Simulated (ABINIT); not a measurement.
**Beyond one shot: SrTiO3 (Tausonite)**

Aim: iterate the self-energy on SrTiO3 (Tausonite) and follow the gap from cycle to cycle.

Method: LDA and many-body steps on it, plane waves, in ABINIT 10.8.3.

**Experimental background.**

- Gap 3.77 eV: direct gap (M0 critical point); spectroscopic ellipsometry, second-derivative fit; 300 K; bulk crystal (commercial single crystal) (“Optical probe of ferroelectric order in bulk and thin film perovskite titanates”, 2013, arxiv:1309.1245).

Report form: the programs' logs are mostly left out.

## Step 1: The structure

The structure is cubic, space group Pm-3m (No. 221). Conventional cell: a = 3.905 Å, b = 3.905 Å, c = 3.905 Å, α = 90.00°, β = 90.00°, γ = 90.00°. Sr has 12 O at 2.76 Å nearest. Ti has 6 O at 1.95 Å nearest. Nearest to O lie 2 Ti at 1.95 Å and 4 Sr at 2.76 Å. Farther neighbours and most contacts between anions are not listed.

The cell and positions come from the Crystallography Open Database and are kept as given unless a step says otherwise.

## Step 2: Empty states on the mesh, 4×4×4 mesh, 208 bands

This step: ABINIT 10.8.3; DFT, LDA, plane waves, norm-conserving pseudopotentials.

The sums over transitions need many empty states on a uniform mesh; this step solves for them.

The input, run.abi:

```
acell 3*1.0 Angstrom
rprim 
  3.905280000000 0.000000000000 0.000000000000
  0.000000000000 3.905280000000 0.000000000000
  0.000000000000 0.000000000000 3.905280000000
ntypat 3
znucl 38 22 8
natom 5
typat 1 2 3 3 3
xred 
  0.500000000000 0.500000000000 0.500000000000
  0.000000000000 0.000000000000 0.000000000000
  0.500000000000 0.000000000000 0.000000000000
  0.000000000000 0.500000000000 0.000000000000
  0.000000000000 0.000000000000 0.500000000000
pp_dirpath "pseudos"
pseudos "Sr.upf, Ti.upf, O.upf"
ecut 38
ngkpt 4 4 4
nshiftk 1
shiftk 0 0 0
kptopt 1
chksymbreak 0
irdden 1
istwfk *1
nband 208
prtvol 0
optdriver 6
gwr_task "HDIAGO"
paral_kgb 0
occopt 1
indata_prefix "in"
outdata_prefix "out"
tmpdata_prefix "tmp"
```

Started as:

```
$ OMP_NUM_THREADS=1 mpirun -n 4 abinit run.abi > log
```

Run time: 3.4 min. Hardware: 4 MPI ranks of Arm Neoverse V1, shared host; peak memory 4.6 GiB.

This step gave:

```
gap                                                           : 1.808 eV
k of the valence top                                          : 0.5, 0.5, 0.5
k of the conduction bottom                                    : 0, 0, 0
least direct gap                                              : 2.166 eV
k points computed                                             : 10
lowest point of the top converged band, above the valence top : 108.0359 eV
```

On this mesh the gap is 1.808 eV.

The density comes from a self-consistent run that is not shown.

## Step 3: Screening, 4×4×4 mesh, 200 bands, screening to 179.6 eV

The RPA dielectric matrix is built and inverted for each q.

This step: RPA screening on LDA, plane waves, norm-conserving pseudopotentials.

Changes to run.abi since step 2:

```diff
@@ -23,10 +23,11 @@
 chksymbreak 0
-irdden 1
 istwfk *1
-nband 208
-prtvol 0
-optdriver 6
-gwr_task "HDIAGO"
-paral_kgb 0
 occopt 1
+irdwfk 1
+optdriver 3
+nband 200
+ecuteps 6.6
+inclvkb 2
+awtr 1
+symchi 1
 indata_prefix "in"
```

Elapsed: 3.7 min, on 4 MPI ranks; peak memory 1.7 GiB.

Numbers from this step:

```
ε∞ with local fields, on this mesh, along the program's q direction : 6.667
the same without local fields                                       : 7.047
plasma frequency                                                    : 30.43 eV
plane waves in the screening matrix                                 : 341
```

Local fields lower ε∞ by 5 %. On a Γ-centred mesh this coarse the value itself is usually too large, while a short band sum pulls it down.

## Step 4: G0W0

The self-energy is evaluated for the states that the input lists, and the levels follow from it, in one-shot runs by the linearised quasiparticle equation.

This step: G0W0 on LDA, plane waves, norm-conserving pseudopotentials.

Changes to run.abi since step 3:

```diff
@@ -26,8 +26,21 @@
 irdwfk 1
-optdriver 3
+optdriver 4
 nband 200
+gwcalctyp 0
+ecutsigx 38
+symsigma 1
+nkptgw 4
+kptgw 
+  0.5000000000 0.5000000000 0.5000000000
+  0.0000000000 0.0000000000 0.0000000000
+  0.5000000000 0.0000000000 0.0000000000
+  0.5000000000 0.5000000000 0.0000000000
+bdgw 
+  18 23
+  18 23
+  19 23
+  18 22
 ecuteps 6.6
-inclvkb 2
-awtr 1
-symchi 1
+irdscr 1
+ppmodel 1
 indata_prefix "in"
```

Run time: 91 s. Hardware: 4 MPI ranks; peak memory 1.7 GiB; 6 min of CPU time.

This step gave:

- G0W0 gap on the mesh: 3.571 eV
- starting gap on the mesh: 1.808 eV
- k of the valence top: 0.5, 0.5, 0.5
- k of the conduction bottom: 0, 0, 0
- Z at the valence top: 0.766
- Z at the conduction bottom: 0.782
- least direct G0W0 gap on the computed points: 3.947 eV

The gap on the mesh goes from 1.81 eV to 3.57 eV, a correction of +1.76 eV.

## Step 5: evGW0, cycle 1

This step: evGW0 on LDA, plane waves, norm-conserving pseudopotentials.

Changes to run.abi since step 4:

```diff
@@ -28,16 +28,28 @@
 nband 200
-gwcalctyp 0
+gwcalctyp 10
 ecutsigx 38
 symsigma 1
-nkptgw 4
+nkptgw 10
 kptgw 
+  0.0000000000 0.0000000000 0.0000000000
+  0.2500000000 0.0000000000 0.0000000000
+  0.5000000000 0.0000000000 0.0000000000
+  0.2500000000 0.2500000000 0.0000000000
+  0.5000000000 0.2500000000 0.0000000000
+  0.5000000000 0.5000000000 0.0000000000
+  0.2500000000 0.2500000000 0.2500000000
+  0.5000000000 0.2500000000 0.2500000000
+  0.5000000000 0.5000000000 0.2500000000
   0.5000000000 0.5000000000 0.5000000000
-  0.0000000000 0.0000000000 0.0000000000
-  0.5000000000 0.0000000000 0.0000000000
-  0.5000000000 0.5000000000 0.0000000000
 bdgw 
-  18 23
-  18 23
-  19 23
-  18 22
+  12 31
+  12 31
+  12 31
+  12 31
+  12 31
+  12 31
+  12 31
+  12 31
+  12 31
+  12 31
 ecuteps 6.6
```

Elapsed: 21 min, on 4 MPI ranks; peak memory 2.4 GiB; 84 min of CPU time.

Numbers from this step:

```
quasiparticle gap on the mesh                         : 4.071 eV
gap of the density functional on the mesh             : 1.808 eV
k of the valence top                                  : 0.5, 0.5, 0.5
k of the conduction bottom                            : 0, 0, 0
Z at the valence top                                  : 0.766
Z at the conduction bottom                            : 0.782
least direct quasiparticle gap on the computed points : 4.450 eV
```

Against G0W0 in ABINIT (4×4×4 mesh, 200 bands, screening to 179.6 eV, Godby-Needs plasmon pole), the gap moves by +0.500 eV. This first cycle still uses the starting levels; it takes the full correction, at all points of the mesh, and its linearised value is 3.571 eV.

## Step 6: evGW0, cycle 2

The corrected levels of the last cycle go back in.

Changes to run.abi since step 5:

```diff
@@ -57,2 +57,3 @@
 ppmodel 1
+irdqps 1
 indata_prefix "in"
```

It took 21 min on 4 MPI ranks; peak memory 2.4 GiB; 83 min of CPU time.

This step gave:

| Item | Value |
| --- | --- |
| quasiparticle gap on the mesh | 3.924 eV |
| gap of the density functional on the mesh | 1.808 eV |
| k of the valence top | 0.5, 0.5, 0.5 |
| k of the conduction bottom | 0, 0, 0 |
| least direct quasiparticle gap on the computed points | 4.296 eV |

Against the cycle before, the gap moves by −0.147 eV.

## Step 7: evGW0, cycle 3

run.abi is that of step 6.

Run time: 21 min. Hardware: 4 MPI ranks; peak memory 2.4 GiB; 83 min of CPU time.

This step gave:

```
quasiparticle gap on the mesh                         : 3.926 eV
gap of the density functional on the mesh             : 1.808 eV
k of the valence top                                  : 0.5, 0.5, 0.5
k of the conduction bottom                            : 0, 0, 0
least direct quasiparticle gap on the computed points : 4.3 eV
```

Against the cycle before, the gap moves by +0.002 eV.

## Step 8: Screening, 4×4×4 mesh, 200 bands, screening to 179.6 eV

This step: RPA screening on LDA, plane waves, norm-conserving pseudopotentials.

The input, run.abi:

```
acell 3*1.0 Angstrom
rprim 
  3.905280000000 0.000000000000 0.000000000000
  0.000000000000 3.905280000000 0.000000000000
  0.000000000000 0.000000000000 3.905280000000
ntypat 3
znucl 38 22 8
natom 5
typat 1 2 3 3 3
xred 
  0.500000000000 0.500000000000 0.500000000000
  0.000000000000 0.000000000000 0.000000000000
  0.500000000000 0.000000000000 0.000000000000
  0.000000000000 0.500000000000 0.000000000000
  0.000000000000 0.000000000000 0.500000000000
pp_dirpath "pseudos"
pseudos "Sr.upf, Ti.upf, O.upf"
ecut 38
ngkpt 4 4 4
nshiftk 1
shiftk 0 0 0
kptopt 1
chksymbreak 0
istwfk *1
occopt 1
irdwfk 1
optdriver 3
nband 200
ecuteps 6.6
inclvkb 2
awtr 1
symchi 1
gwcalctyp 10
mbpt_sciss 2.236 eV
nqptdm 1
qptdm 
  0 0 0
indata_prefix "in"
outdata_prefix "out"
tmpdata_prefix "tmp"
```

Run time: 36 s. Hardware: 4 MPI ranks; peak memory 1.7 GiB.

This step gave:

| Property | Result |
| --- | --- |
| ε∞ with local fields, on this mesh, along the program's q direction | 5.025 |
| the same without local fields | 5.290 |
| plasma frequency | 30.43 eV |
| plane waves in the screening matrix | 341 |

This screening uses the functional's bands under a rigid shift, the mean opening of the cycle before.

## Step 9: Screening, 4×4×4 mesh, 200 bands, screening to 179.6 eV

This step: RPA screening on LDA from quasiparticle energies, plane waves, norm-conserving pseudopotentials.

Changes to run.abi since step 8:

```diff
@@ -32,7 +32,15 @@
 symchi 1
+irdqps 1
 gwcalctyp 10
-mbpt_sciss 2.236 eV
-nqptdm 1
+nqptdm 9
 qptdm 
-  0 0 0
+  0.2500000000 0.0000000000 0.0000000000
+  0.5000000000 0.0000000000 0.0000000000
+  0.2500000000 0.2500000000 0.0000000000
+  0.5000000000 0.2500000000 0.0000000000
+  0.5000000000 0.5000000000 0.0000000000
+  0.2500000000 0.2500000000 0.2500000000
+  0.5000000000 0.2500000000 0.2500000000
+  0.5000000000 0.5000000000 0.2500000000
+  0.5000000000 0.5000000000 0.5000000000
 indata_prefix "in"
```

The input, mrgscr.stdin:

```
2
merged
q0_SCR
out_SCR
1
```

Started as:

```
$ OMP_NUM_THREADS=1 mpirun -n 4 abinit run.abi > log; mrgscr < mrgscr.stdin
```

Elapsed: 2.5 min, on 4 MPI ranks; peak memory 1.6 GiB; 10 min of CPU time.

Numbers from this step:

| Item | Value |
| --- | --- |
| plasma frequency | 30.43 eV |
| plane waves in the screening matrix | 341 |

This screening reads the quasiparticle levels of the cycle before.

## Step 10: evGW, cycle 1

This step: evGW on LDA, plane waves, norm-conserving pseudopotentials.

Changes to run.abi since step 9:

```diff
@@ -26,12 +26,10 @@
 irdwfk 1
-optdriver 3
+optdriver 4
 nband 200
-ecuteps 6.6
-inclvkb 2
-awtr 1
-symchi 1
-irdqps 1
 gwcalctyp 10
-nqptdm 9
-qptdm 
+ecutsigx 38
+symsigma 1
+nkptgw 10
+kptgw 
+  0.0000000000 0.0000000000 0.0000000000
   0.2500000000 0.0000000000 0.0000000000
@@ -45,2 +43,17 @@
   0.5000000000 0.5000000000 0.5000000000
+bdgw 
+  12 31
+  12 31
+  12 31
+  12 31
+  12 31
+  12 31
+  12 31
+  12 31
+  12 31
+  12 31
+ecuteps 6.6
+irdscr 1
+ppmodel 1
+irdqps 1
 indata_prefix "in"
```

Started as:

```
$ OMP_NUM_THREADS=1 mpirun -n 4 abinit run.abi > log
```

Run time: 21 min. Hardware: 4 MPI ranks; peak memory 2.4 GiB.

This step gave:

```
quasiparticle gap on the mesh                         : 4.532 eV
gap of the density functional on the mesh             : 1.808 eV
k of the valence top                                  : 0.5, 0.5, 0.5
k of the conduction bottom                            : 0, 0, 0
least direct quasiparticle gap on the computed points : 4.885 eV
```

Against G0W0 in ABINIT (4×4×4 mesh, 200 bands, screening to 179.6 eV, Godby-Needs plasmon pole), the gap moves by +0.961 eV.

## Step 11: Screening, 4×4×4 mesh, 200 bands, screening to 179.6 eV

This step: RPA screening on LDA, plane waves, norm-conserving pseudopotentials.

The input, run.abi:

```
acell 3*1.0 Angstrom
rprim 
  3.905280000000 0.000000000000 0.000000000000
  0.000000000000 3.905280000000 0.000000000000
  0.000000000000 0.000000000000 3.905280000000
ntypat 3
znucl 38 22 8
natom 5
typat 1 2 3 3 3
xred 
  0.500000000000 0.500000000000 0.500000000000
  0.000000000000 0.000000000000 0.000000000000
  0.500000000000 0.000000000000 0.000000000000
  0.000000000000 0.500000000000 0.000000000000
  0.000000000000 0.000000000000 0.500000000000
pp_dirpath "pseudos"
pseudos "Sr.upf, Ti.upf, O.upf"
ecut 38
ngkpt 4 4 4
nshiftk 1
shiftk 0 0 0
kptopt 1
chksymbreak 0
istwfk *1
occopt 1
irdwfk 1
optdriver 3
nband 200
ecuteps 6.6
inclvkb 2
awtr 1
symchi 1
gwcalctyp 10
mbpt_sciss 2.875 eV
nqptdm 1
qptdm 
  0 0 0
indata_prefix "in"
outdata_prefix "out"
tmpdata_prefix "tmp"
```

Run time: 36 s. Hardware: 4 MPI ranks; peak memory 1.7 GiB; 2.4 min of CPU time.

This step gave:

```
ε∞ with local fields, on this mesh, along the program's q direction : 4.742
the same without local fields                                       : 4.988
plasma frequency                                                    : 30.43 eV
plane waves in the screening matrix                                 : 341
```

This screening uses the functional's bands under a rigid shift, the mean opening of the cycle before.

## Step 12: Screening, 4×4×4 mesh, 200 bands, screening to 179.6 eV

This step: RPA screening on LDA from quasiparticle energies, plane waves, norm-conserving pseudopotentials.

Changes to run.abi since step 11:

```diff
@@ -32,7 +32,15 @@
 symchi 1
+irdqps 1
 gwcalctyp 10
-mbpt_sciss 2.875 eV
-nqptdm 1
+nqptdm 9
 qptdm 
-  0 0 0
+  0.2500000000 0.0000000000 0.0000000000
+  0.5000000000 0.0000000000 0.0000000000
+  0.2500000000 0.2500000000 0.0000000000
+  0.5000000000 0.2500000000 0.0000000000
+  0.5000000000 0.5000000000 0.0000000000
+  0.2500000000 0.2500000000 0.2500000000
+  0.5000000000 0.2500000000 0.2500000000
+  0.5000000000 0.5000000000 0.2500000000
+  0.5000000000 0.5000000000 0.5000000000
 indata_prefix "in"
```

mrgscr.stdin is that of step 9.

Started as:

```
$ OMP_NUM_THREADS=1 mpirun -n 4 abinit run.abi > log; mrgscr < mrgscr.stdin
```

Elapsed: 2.5 min, on 4 MPI ranks; peak memory 1.6 GiB; 10 min of CPU time.

This step gave:

```yaml
plasma_frequency: 30.43 eV
plane_waves_in_the_screening_matrix: 341
```

This screening reads the quasiparticle levels of the cycle before.

(Continued in part 2 of 2.)

[Paths, hosts, dates, memory and timing lines, banners, echoed tables and standing remarks are left out of the program output.]

[Logs are printed without paths, hosts, clocks, repeated set-up lines and the standing remarks that a program may print on its own settings, such as how far it seeks lower states.]

[Runs of the session that timed out or met a known fault of the program may be left out.]

[Hosts, paths, dates, database ids (printed as entryN), source tags and the programs' standing remarks are cut or masked in the printed files.]

[G0W0 gaps are taken among the corrected bands and points alone; a level outside them can change the order at an edge.]

[Where the unnamed code stands beside ABINIT at settings called matched, ABINIT's density can come from a denser mesh and the files from another edition; pairs whose starting gaps differed by over 0.03 eV were left out, so agreement reads better than it is.]
